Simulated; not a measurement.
# Charge state 0 of Nb_Al in AlN (P6_3mc)

How does the lattice of AlN (P6_3mc) respond to Nb_Al at charge 0, and which states lie at the filling edge? The model is a cell of 72 host atoms with 1 Al taken out and 1 Nb put in.

Main program and level: unnamed code; plane-wave PAW DFT, r2SCAN; relaxation and single points of a defect supercell.

## Step 1: The structure

The cell holds 72 atoms: 35 Al, 36 N and 1 Nb. Cell: a = 9.320 Å, b = 9.320 Å, c = 9.956 Å, α = 90.0°, β = 90.0°, γ = 120.0°. It derives from AlN (space group P6_3mc). Nearest the centre at fractional (0.444, 0.556, 0.500): Nb34 at 0.00 Å, N11 at 1.89 Å, N43 at 1.89 Å, N35 at 1.89 Å, N40 at 1.90 Å, Al9 at 3.07 Å, Al13 at 3.07 Å, Al41 at 3.07 Å.

Structure file:

```xyz
72
Lattice="9.3196 0.0000 0.0000 -4.6598 8.0710 0.0000 0.0000 0.0000 9.9565" Properties=species:S:1:pos:R:3 pbc="T T T"
Al    1.5533    0.8968    2.4852
Al    0.0000    1.7936    4.9743
N     1.5533    0.8968    4.3848
N     0.0000    1.7936    1.8957
Al    1.5533    0.8968    7.4634
Al    0.0000    1.7936    9.9525
N     1.5533    0.8968    9.3631
N     0.0000    1.7936    6.8739
Al    0.0000    3.5871    2.4852
Al   -1.5533    4.4839    4.9743
N     0.0000    3.5871    4.3848
N    -1.5533    4.4839    1.8957
Al    0.0000    3.5871    7.4634
Al   -1.5533    4.4839    9.9525
N     0.0000    3.5871    9.3631
N    -1.5533    4.4839    6.8739
Al   -1.5533    6.2774    2.4852
Al   -3.1065    7.1742    4.9743
N    -1.5533    6.2774    4.3848
N    -3.1065    7.1742    1.8957
Al   -1.5533    6.2774    7.4634
Al   -3.1065    7.1742    9.9525
N    -1.5533    6.2774    9.3631
N    -3.1065    7.1742    6.8739
Al    4.6598    0.8968    2.4852
Al    3.1065    1.7936    4.9743
N     4.6598    0.8968    4.3848
N     3.1065    1.7936    1.8957
Al    4.6598    0.8968    7.4634
Al    3.1065    1.7936    9.9525
N     4.6598    0.8968    9.3631
N     3.1065    1.7936    6.8739
Al    3.1065    3.5871    2.4852
Nb    1.5533    4.4839    4.9743
N     3.1065    3.5871    4.3848
N     1.5533    4.4839    1.8957
Al    3.1065    3.5871    7.4634
Al    1.5533    4.4839    9.9525
N     3.1065    3.5871    9.3631
N     1.5533    4.4839    6.8739
Al    1.5533    6.2774    2.4852
Al    0.0000    7.1742    4.9743
N     1.5533    6.2774    4.3848
N     0.0000    7.1742    1.8957
Al    1.5533    6.2774    7.4634
Al    0.0000    7.1742    9.9525
N     1.5533    6.2774    9.3631
N     0.0000    7.1742    6.8739
Al    7.7663    0.8968    2.4852
Al    6.2130    1.7936    4.9743
N     7.7663    0.8968    4.3848
N     6.2130    1.7936    1.8957
Al    7.7663    0.8968    7.4634
Al    6.2130    1.7936    9.9525
N     7.7663    0.8968    9.3631
N     6.2130    1.7936    6.8739
Al    6.2130    3.5871    2.4852
Al    4.6598    4.4839    4.9743
N     6.2130    3.5871    4.3848
N     4.6598    4.4839    1.8957
Al    6.2130    3.5871    7.4634
Al    4.6598    4.4839    9.9525
N     6.2130    3.5871    9.3631
N     4.6598    4.4839    6.8739
Al    4.6598    6.2774    2.4852
Al    3.1065    7.1742    4.9743
N     4.6598    6.2774    4.3848
N     3.1065    7.1742    1.8957
Al    4.6598    6.2774    7.4634
Al    3.1065    7.1742    9.9525
N     4.6598    6.2774    9.3631
N     3.1065    7.1742    6.8739
```

Known beforehand: the electronic dielectric constant, (4.49, 4.49, 4.72), and the static one, (8.15, 8.15, 9.65), computed on the host (DFPT, PBEsol, on the r2SCAN cell), and a cell off the functional's own equilibrium shifts the ionic part.

The cell's shortest repeat is 9.3 Å.

Spin is on, and the cell's moment is fixed at 2 μB.

## Step 2: Relaxation, r2SCAN

Random displacements of about 0.05 Å break the site symmetry at the start, so that the relaxation can reach a distorted minimum if there is one. Forces are taken at one point at (¼, ¼, ¼). The moment is locked at 2 μB to get this spin state; other moments, where tried, are runs of their own.

File q0_M2.relax/input.yaml:

```yaml
crystal:
  lattice:
    - [9.31956554, 9.0e-08, 0.0]
    - [-4.65978284, 8.07098046, 0.0]
    - [0.0, 0.0, 9.95647772]
  atoms:
    - { symbol: Al, position: [0.22222222, 0.11111111, 0.24960167] }
    - { symbol: Al, position: [0.11111111, 0.22222222, 0.49960167] }
    - { symbol: "N", position: [0.22222222, 0.11111111, 0.44039833] }
    - { symbol: "N", position: [0.11111111, 0.22222222, 0.19039833] }
    - { symbol: Al, position: [0.22222222, 0.11111111, 0.74960167] }
    - { symbol: Al, position: [0.11111111, 0.22222222, 0.99960167] }
    - { symbol: "N", position: [0.22222222, 0.11111111, 0.94039833] }
    - { symbol: "N", position: [0.11111111, 0.22222222, 0.69039833] }
    - { symbol: Al, position: [0.22222222, 0.44444444, 0.24960167] }
    - { symbol: Al, position: [0.11111111, 0.55555556, 0.49960167] }
    - { symbol: "N", position: [0.22222222, 0.44444444, 0.44039833] }
    - { symbol: "N", position: [0.11111111, 0.55555556, 0.19039833] }
    - { symbol: Al, position: [0.22222222, 0.44444444, 0.74960167] }
    - { symbol: Al, position: [0.11111111, 0.55555556, 0.99960167] }
    - { symbol: "N", position: [0.22222222, 0.44444444, 0.94039833] }
    - { symbol: "N", position: [0.11111111, 0.55555556, 0.69039833] }
    - { symbol: Al, position: [0.22222222, 0.77777778, 0.24960167] }
    - { symbol: Al, position: [0.11111111, 0.88888889, 0.49960167] }
    - { symbol: "N", position: [0.22222222, 0.77777778, 0.44039833] }
    - { symbol: "N", position: [0.11111111, 0.88888889, 0.19039833] }
    - { symbol: Al, position: [0.22222222, 0.77777778, 0.74960167] }
    - { symbol: Al, position: [0.11111111, 0.88888889, 0.99960167] }
    - { symbol: "N", position: [0.22222222, 0.77777778, 0.94039833] }
    - { symbol: "N", position: [0.11111111, 0.88888889, 0.69039833] }
    - { symbol: Al, position: [0.55555556, 0.11111111, 0.24960167] }
    - { symbol: Al, position: [0.44444444, 0.22222222, 0.49960167] }
    - { symbol: "N", position: [0.55555556, 0.11111111, 0.44039833] }
    - { symbol: "N", position: [0.44444444, 0.22222222, 0.19039833] }
    - { symbol: Al, position: [0.55555556, 0.11111111, 0.74960167] }
    - { symbol: Al, position: [0.44444444, 0.22222222, 0.99960167] }
    - { symbol: "N", position: [0.55555556, 0.11111111, 0.94039833] }
    - { symbol: "N", position: [0.44444444, 0.22222222, 0.69039833] }
    - { symbol: Al, position: [0.55555556, 0.44444444, 0.24960167] }
    - { symbol: Nb, position: [0.44444444, 0.55555556, 0.49960167], spin: 2.0 }
    - { symbol: "N", position: [0.55555556, 0.44444444, 0.44039833] }
    - { symbol: "N", position: [0.44444444, 0.55555556, 0.19039833] }
    - { symbol: Al, position: [0.55555556, 0.44444444, 0.74960167] }
    - { symbol: Al, position: [0.44444444, 0.55555556, 0.99960167] }
    - { symbol: "N", position: [0.55555556, 0.44444444, 0.94039833] }
    - { symbol: "N", position: [0.44444444, 0.55555556, 0.69039833] }
    - { symbol: Al, position: [0.55555556, 0.77777778, 0.24960167] }
    - { symbol: Al, position: [0.44444444, 0.88888889, 0.49960167] }
    - { symbol: "N", position: [0.55555556, 0.77777778, 0.44039833] }
    - { symbol: "N", position: [0.44444444, 0.88888889, 0.19039833] }
    - { symbol: Al, position: [0.55555556, 0.77777778, 0.74960167] }
    - { symbol: Al, position: [0.44444444, 0.88888889, 0.99960167] }
    - { symbol: "N", position: [0.55555556, 0.77777778, 0.94039833] }
    - { symbol: "N", position: [0.44444444, 0.88888889, 0.69039833] }
    - { symbol: Al, position: [0.88888889, 0.11111111, 0.24960167] }
    - { symbol: Al, position: [0.77777778, 0.22222222, 0.49960167] }
    - { symbol: "N", position: [0.88888889, 0.11111111, 0.44039833] }
    - { symbol: "N", position: [0.77777778, 0.22222222, 0.19039833] }
    - { symbol: Al, position: [0.88888889, 0.11111111, 0.74960167] }
    - { symbol: Al, position: [0.77777778, 0.22222222, 0.99960167] }
    - { symbol: "N", position: [0.88888889, 0.11111111, 0.94039833] }
    - { symbol: "N", position: [0.77777778, 0.22222222, 0.69039833] }
    - { symbol: Al, position: [0.88888889, 0.44444444, 0.24960167] }
    - { symbol: Al, position: [0.77777778, 0.55555556, 0.49960167] }
    - { symbol: "N", position: [0.88888889, 0.44444444, 0.44039833] }
    - { symbol: "N", position: [0.77777778, 0.55555556, 0.19039833] }
    - { symbol: Al, position: [0.88888889, 0.44444444, 0.74960167] }
    - { symbol: Al, position: [0.77777778, 0.55555556, 0.99960167] }
    - { symbol: "N", position: [0.88888889, 0.44444444, 0.94039833] }
    - { symbol: "N", position: [0.77777778, 0.55555556, 0.69039833] }
    - { symbol: Al, position: [0.88888889, 0.77777778, 0.24960167] }
    - { symbol: Al, position: [0.77777778, 0.88888889, 0.49960167] }
    - { symbol: "N", position: [0.88888889, 0.77777778, 0.44039833] }
    - { symbol: "N", position: [0.77777778, 0.88888889, 0.19039833] }
    - { symbol: Al, position: [0.88888889, 0.77777778, 0.74960167] }
    - { symbol: Al, position: [0.77777778, 0.88888889, 0.99960167] }
    - { symbol: "N", position: [0.88888889, 0.77777778, 0.94039833] }
    - { symbol: "N", position: [0.77777778, 0.88888889, 0.69039833] }
  host:
    repeats: [3, 3, 2]
    atoms:
      - { symbol: Al, position: [0.66666667, 0.33333333, 0.49920333] }
      - { symbol: Al, position: [0.33333333, 0.66666667, 0.99920333] }
      - { symbol: "N", position: [0.66666667, 0.33333333, 0.88079667] }
      - { symbol: "N", position: [0.33333333, 0.66666667, 0.38079667] }
basis:
  ecutwfc: 500
  xc_grid: 2
hamiltonian:
  xc: r2scan
  pseudopotentials: { kind: paw, paw: { folder: soft_1 } }
kpoints:
  mp_grid: { grid: [1, 1, 1], shift: [0.25, 0.25, 0.25] }
magnetization:
  spin_polarized: true
  initial_magnetization: 2
  spin_locking: { lock_magnetization: hard }
scf:
  occupations: { method: fixed }
  max_iter: 60
output:
  forces: true
  charged_corrections:
    epsilon: [4.49, 4.49, 4.72]
    static_epsilon: [8.15, 8.15, 9.65]
    defect_position: [0.444444, 0.555556, 0.499602]
relax:
  f_tol: 0.02
  max_steps: 80
  random_displacement: { amplitude: 0.05, seed: 2959 }
checkpoint:
  write: "../q0_M2.relax.run"
  compress: false
  write_wavefunctions: true
  write_every: 100000
```

Command:

```bash
> dft run input.yaml --threads 4 --pin off --max-ram 15073MiB --backend cpu --events-out ev --progress --plain --runs-dir out
```

Numbers of over 12 decimals in the logs are rounded to 6 here.

Output:

```text
[... repeated set-up lines and file paths are left out, and long positions are rounded to six places ...]
Warning: This run holds its total moment fixed (magnetization.spin_locking.lock_magnetization: hard) and mixes its density by anderson or broyden (scf.mixing.algorithm, typed or taken by auto). [...]
Engine: dft, x86_64-unknown-linux-gnu
Pseudopotentials: kind: paw
Pseudopotential: Al, paw, valence charge 3, recommended cutoff 500 eV (meta_gga), soft_1/Al.paw
Pseudopotential: N, paw, valence charge 5, recommended cutoff 500 eV (meta_gga), soft_1/N.paw
Pseudopotential: Nb, paw, valence charge 13, recommended cutoff 500 eV (meta_gga), soft_1/Nb.paw
Functional definition: r2SCAN
  parameter k0 = 0.174
  parameter k1 = 0.065
  parameter a1 = 4.9479
  exchange = r2scan_x(k0 = k0, k1 = k1, a1 = a1)
  correlation = r2scan_c
Crystal: 72 atoms, lattice volume = 748.907 Å³
Basis set: ecut = 500 eV, 18913 PW (Γ), exchange–correlation on 144×144×150 points (8 copies of the dense FFT grid, shifted against one another)
Bands: 222, of which v1, the nominal top of the filled ones, is band 149 counted from 1 (148 counted from 0)
Symmetry: 1 space group operations
k-points: 1
Non-local potential: Al, projectors of the file, l = 0: 2, l = 1: 2, l = 2: 1
Non-local potential: N, projectors of the file, l = 0: 2, l = 1: 2, l = 2: 1
Non-local potential: Nb, projectors of the file, l = 0: 3, l = 1: 2, l = 2: 2, l = 3: 1
PAW form: soft (Blöchl's): semilocal exchange-correlation on the pseudo side does not see the compensation charge
PAW frozen core: Al, regenerated for the run's functional (the file was generated under x = pbe(κ = 0.804, μ = 0.219515), c = pbe(β = 0.066725))
PAW frozen core: N, regenerated for the run's functional (the file was generated under x = pbe(κ = 0.804, μ = 0.219515), c = pbe(β = 0.066725))
PAW frozen core: Nb, regenerated for the run's functional (the file was generated under x = pbe(κ = 0.804, μ = 0.219515), c = pbe(β = 0.066725))
PAW one-centre angular grid: Al, 302 points (default); XC on 160 Gauss nodes
PAW one-centre angular grid: N, 302 points (default); XC on 160 Gauss nodes
PAW one-centre angular grid: Nb, 590 points (default); XC on 160 Gauss nodes
Initial density: superposition of atomic densities (chi_scale 0.1, normalization cell, long waves kept (reshape's long-wave potential 0.27 eV rms))
Starting moments: Σ|m| = 2 μB on 1 of 72 sites
Initial wavefunctions: pseudopotential atomic-orbital guess
Functional: x = r2scan, c = r2scan; τ floored in thin density (d = 2e-4 eV/Å³)
SCF iter   1: F=—  HF=-37478.158270 eV  |F-HF|=—  |Δ(HF+E_count)|=         —  Δρ=6.77e-2 (↑6.75e-2 ↓6.77e-2)  dr2=1.69e2  dr2_τ=4.95e0  dr2_m=4.68e-1  M=2.000 μB ∫|m|=2.088 μB  β_m=1.20  ethr=3.10e-3  ⟨swp⟩=4.0  Hψ=1434  notcnv=0  defer=137
preconditioner: auto → Resta (q_TF=auto, 2.340 Å⁻¹)  ε∞=3.4  [insulator: Δε(μ)=0.885 eV  Ē_g=15.006 eV  n_scr=162 (ndim 8)  ℏωp=23.1 eV  f_vac=0.000  ε∞_Penn≈3.4]
spin=Collinear: Resta preconditioning applied to the charge; magnetization (m = ρ↑ − ρ↓) channel mixes plain (no charge-response kernel on spin).
SCF iter   2: F=—  HF=-37445.415830 eV  |F-HF|=—  |Δ(HF+E_count)|=    3.27e1  Δρ=3.52e-2 (↑3.52e-2 ↓3.51e-2)  dr2=4.73e1  dr2_τ=3.76e-1  dr2_m=1.49e-3  M=2.000 μB ∫|m|=2.121 μB  β_m=1.20  ethr=3.10e-3  ⟨swp⟩=3.0  Hψ=775  notcnv=0  defer=139  κ⁻¹=1.0e0(r=1)
SCF iter   3: F=—  HF=-37440.486707 eV  |F-HF|=—  |Δ(HF+E_count)|=    4.93e0  Δρ=1.76e-2 (↑1.75e-2 ↓1.76e-2)  dr2=5.97e0  dr2_τ=6.25e-2  dr2_m=5.03e-3  M=2.000 μB ∫|m|=2.122 μB  β_m=1.20  ethr=3.10e-3  ⟨swp⟩=3.0  Hψ=617  notcnv=0  defer=139  κ⁻¹=6.6e-2(r=2)
SCF iter   4: F=—  HF=-37441.152992 eV  |F-HF|=—  |Δ(HF+E_count)|=   6.66e-1  Δρ=1.18e-2 (↑1.18e-2 ↓1.17e-2)  dr2=2.04e0  dr2_τ=3.06e-2  dr2_m=4.89e-4  M=2.000 μB ∫|m|=2.126 μB  β_m=1.20  ethr=2.00e-3  ⟨swp⟩=2.0  Hψ=474  notcnv=0  defer=137  κ⁻¹=6.6e-3(r=3)
SCF iter   5: F=—  HF=-37441.308419 eV  |F-HF|=—  |Δ(HF+E_count)|=   1.55e-1  Δρ=2.02e-3 (↑1.82e-3 ↓2.02e-3)  dr2=9.23e-2  dr2_τ=1.97e-3  dr2_m=1.68e-3  M=2.000 μB ∫|m|=2.133 μB  β_m=1.20  ethr=6.84e-4  ⟨swp⟩=2.0  Hψ=317  notcnv=0  defer=141  κ⁻¹=6.3e-4(r=4)
SCF iter   6: F=—  HF=-37441.336947 eV  |F-HF|=—  |Δ(HF+E_count)|=   2.85e-2  Δρ=8.59e-4 (↑8.59e-4 ↓8.39e-4)  dr2=1.05e-2  dr2_τ=2.55e-4  dr2_m=1.62e-4  M=2.000 μB ∫|m|=2.121 μB  β_m=1.20  ethr=3.10e-5  ⟨swp⟩=2.5  Hψ=687  notcnv=0  defer=142  κ⁻¹=8.3e-5(r=5)
SCF iter   7: F=—  HF=-37441.337590 eV  |F-HF|=—  |Δ(HF+E_count)|=   6.43e-4  Δρ=6.01e-4 (↑6.01e-4 ↓5.90e-4)  dr2=5.70e-3  dr2_τ=1.05e-4  dr2_m=1.44e-5  M=2.000 μB ∫|m|=2.119 μB  β_m=1.20  ethr=3.54e-6  ⟨swp⟩=2.0  Hψ=611  notcnv=0  defer=142  κ⁻¹=1.3e-5(r=6)
SCF iter   8: F=—  HF=-37441.337792 eV  |F-HF|=—  |Δ(HF+E_count)|=   2.01e-4  Δρ=1.90e-4 (↑1.60e-4 ↓1.90e-4)  dr2=5.66e-4  dr2_τ=1.23e-5  dr2_m=4.02e-5  M=2.000 μB ∫|m|=2.118 μB  β_m=1.20  ethr=1.91e-6  ⟨swp⟩=2.0  Hψ=680  notcnv=0  defer=142  κ⁻¹=2.3e-6(r=7)
SCF iter   9: F=—  HF=-37441.338061 eV  |F-HF|=—  |Δ(HF+E_count)|=   2.69e-4  Δρ=7.41e-5 (↑7.41e-5 ↓6.97e-5)  dr2=1.45e-4  dr2_τ=1.96e-6  dr2_m=5.43e-6  M=2.000 μB ∫|m|=2.118 μB  β_m=1.20  ethr=1.90e-7  ⟨swp⟩=2.0  Hψ=612  notcnv=0  defer=142  κ⁻¹=1.0e-6(r=8)
[...]
relax step   5: F+E_penalty+E_count = -37445.38790386 eV  Δ(F+E_penalty+E_count) = -2.156e-2 eV  max|allowed force component| = 3.540e-1 eV/Å  Δτ_max = 0.1022 Å  (7 SCF iters, dr2 threshold 1.62e-5 eV, accepted)
relax step   6: F+E_penalty+E_count = -37445.39319010 eV  Δ(F+E_penalty+E_count) = -5.286e-3 eV  max|allowed force component| = 2.044e-1 eV/Å  Δτ_max = 0.0470 Å  (6 SCF iters, dr2 threshold 6.05e-5 eV, accepted)
relax step   7: F+E_penalty+E_count = -37445.39530914 eV  Δ(F+E_penalty+E_count) = -2.119e-3 eV  max|allowed force component| = 2.394e-2 eV/Å  Δτ_max = 0.0191 Å  (5 SCF iters, dr2 threshold 1.39e-5 eV, accepted)
relax step   8: F+E_penalty+E_count = -37445.39458690 eV  Δ(F+E_penalty+E_count) = +7.222e-4 eV  max|allowed force component| = 5.551e-2 eV/Å  Δτ_max = 0.0036 Å  (7 SCF iters, rejected (line search))
[...]
relax step   9: F+E_penalty+E_count = -37445.39539522 eV  Δ(F+E_penalty+E_count) = -8.608e-5 eV  max|allowed force component| = 1.826e-3 eV/Å  Δτ_max = 0.0018 Å  (7 SCF iters, accepted)
NSCF: frozen V_eff on 1 k-points
the band table was solved once a step of the walk had ended and its energy, with any forces and stress, was formed, with the checks that follow a solve (2446 applications of the Hamiltonian). They found nothing against the state; [...]
iter 1 solved again at ethr=6.33e-12 eV; its pass at ethr=3.10e-3 eV (dr2=1.89e-8 eV) is discarded
SCF iter   1: F=—  HF=-37445.395395 eV  |F-HF|=—  |Δ(HF+E_count)|=         —  Δρ=1.16e-6 (↑1.15e-6 ↓1.16e-6)  dr2=1.88e-8  dr2_τ=3.57e-10  dr2_m=2.84e-10  M=2.000 μB ∫|m|=2.126 μB  β_m=1.20  ethr=6.33e-12  ⟨swp⟩=1.0  Hψ=1238  notcnv=0
SCF iter   2: F=-37445.395395 eV  HF=-37445.395395 eV  |F-HF|=1.29e-8  |Δ(HF+E_count)|=   1.12e-8  Δρ=8.43e-7 (↑8.32e-7 ↓8.43e-7)  dr2=9.81e-9  dr2_τ=1.67e-10  dr2_m=3.44e-11  M=2.000 μB ∫|m|=2.126 μB  ethr=6.32e-12  ⟨swp⟩=3.0  Hψ=900  notcnv=0
SCF 10 converged in 2 iterations: F = -37445.395395 eV  dr2 = 9.81e-9
NSCF: frozen V_eff on 1 k-points
the band table was solved once a step of the walk had ended and its energy, with any forces and stress, was formed, with the checks that follow a solve (1583 applications of the Hamiltonian). They found nothing against the state; [...]
SCF converged after 2 iterations
Stability not checked: this state was not tested for a lower state beside it, because the mixer in use, unlike msr1, does not test its closes by its own steps (another_mixer; see scf.mixing.algorithm and scf.lower_state_search)
Magnetization: 2.0000 μB (150.0000 up, 148.0000 down)
Absolute magnetization: 2.1312 μB (∫|ρ↑−ρ↓|, with the PAW one-centre terms)
Spin contamination: 0.0082 ħ² per cell (⟨S²⟩ above its minimum at these occupations)
Per-site moments (μB) at R_I (Å): [(0.000104885, 0.776391), (0.0019827, 0.764567), (0.000143556, 0.781308), [... 69 left out ...]
Free energy (F): -37445.395395 eV
Harris-Foulkes:  -37445.395395 eV  (|F-HF|=1.29e-8)
Internal energy: -37445.395395 eV  (E = F + TS)
E sigma→0 (E₀):  -37445.395395 eV
Fermi energy:    10.391418 (↑ 10.391418, ↓ 6.931650) eV
--- Per-component energies (eV) ---
  E_band       = 284.596032
  E_kinetic    = 6040.578533
  E_local      = -8864.562599  (includes V_loc(G=0)·N_el)
  E_nonlocal   = 1659.799229
  E_hartree    = 3326.613390
  E_xc         = -3594.320655
  E_vxc        = -4438.589071  (∫ρ·V_xc dr)
  E_paw        = -24406.034903  (= ΣΔE_a)
  E_vpaw       = -1004.861679  (= ΣTr[D̂ρ^β])
  E_aug_tail   = 0.000392  (compensation charges beyond the density's cutoff)
  E_vtau       = 239.004404  (kinetic-family band-sum trace: ∫τ·v_τ [+ j·A + Jᵃ·Aᵃ] dr)
  E_ewald      = -11604.108236
  E_core_change = -3.360547  (= ΣΔE_core)
  E_smearing   = -0.000000  (= −TS)
  E_closure    = -0.000000  (closes the sum)
  Σ components = -37445.395395   (vs F -37445.395395, Δ=0.00e0)
--- Forces (eV/Å), atoms counted from 1 ---
  atom   1  Al    -0.00016748     0.00035168    -0.00073605
  atom   2  Al     0.00078773     0.00069705     0.00073884
  [... 6 atoms left out ...]
  atom   9  Al     0.00091423     0.00049002     0.00074114
  [... 1 atom left out ...]
  atom  11  N     -0.00013888    -0.00135674    -0.00009957
  [... 1 atom left out ...]
  atom  13  Al     0.00128094     0.00062754    -0.00002380
  [... 20 atoms left out ...]
  atom  34  Nb    -0.00061984     0.00019257     0.00123480
  atom  35  N     -0.00021090    -0.00078482    -0.00012002
  [... 1 atom left out ...]
  atom  37  Al    -0.00113178     0.00074245    -0.00034754
  [... 2 atoms left out ...]
  atom  40  N     -0.00023841     0.00055014     0.00148497
  atom  41  Al     0.00026006    -0.00088190     0.00067142
  [... 1 atom left out ...]
  atom  43  N      0.00029388    -0.00074360     0.00008254
  [... 1 atom left out ...]
  atom  45  Al     0.00018120    -0.00101539     0.00013830
  [... 27 atoms left out ...]
  max |Σ_I F_I| component: 4.55e-2 eV/Å
--- Band table (eV) ---
  k-point 0 ↑: bands = ["-47.0672", "-22.7744", "-22.7738", "-22.6754", [... 214 left out ...] "18.0343", "18.1058", "18.1356", "18.2560"]
  k-point 0 ↓: bands = ["-46.0253", "-21.7346", "-21.7217", "-21.0740", [... 214 left out ...] "18.0577", "18.1436", "18.1699", "18.2956"]
--- Relaxed structure (9 steps of the walk, 8 accepted, 0 SCFs on fresh bases) ---
  F+E_penalty+E_count = -37445.39539522 eV   max|allowed force component| = 1.826e-3 eV/Å
  atoms:
    - { symbol: Al, position: [0.222028, 0.111465, 0.250249] }
    - { symbol: Al, position: [0.105863, 0.218476, 0.502159] }
    [... 6 atoms left out ...]
    - { symbol: Al, position: [0.214202, 0.440794, 0.246875] }
    [... 1 atom left out ...]
    - { symbol: N, position: [0.195715, 0.431856, 0.435167] }
    [... 1 atom left out ...]
    - { symbol: Al, position: [0.223308, 0.445290, 0.751311] }
    [... 20 atoms left out ...]
    - { symbol: Nb, position: [0.444668, 0.555158, 0.474067] }
    - { symbol: N, position: [0.568390, 0.431317, 0.434945] }
    [... 1 atom left out ...]
    - { symbol: Al, position: [0.554556, 0.445175, 0.751401] }
    [... 2 atoms left out ...]
    - { symbol: N, position: [0.444332, 0.555466, 0.696863] }
    - { symbol: Al, position: [0.558927, 0.785530, 0.246898] }
    [... 1 atom left out ...]
    - { symbol: N, position: [0.567979, 0.804124, 0.435219] }
    [... 1 atom left out ...]
    - { symbol: Al, position: [0.554475, 0.776469, 0.751303] }
    [... 27 atoms left out ...]
```

The job ended after 1.7 min (4 threads of Intel Xeon 6975P-C (Granite Rapids), shared host; peak memory 2.8 GiB).

(Continued in part 2 of 2.)

[Logs are printed without paths, hosts, clocks, repeated set-up lines and the standing remarks that a program may print on its own settings, such as how far it seeks lower states.]

[Hosts, paths, dates, database ids (printed as entryN), source tags and the programs' standing remarks are cut or masked in the printed files.]

[A defect's name tells the site on which it was built; relaxed atoms can leave that site.]

[For some hosts the program warned that the k-mesh of the response run may be too coarse for force constants and the static dielectric constant; such warnings are not shown here.]
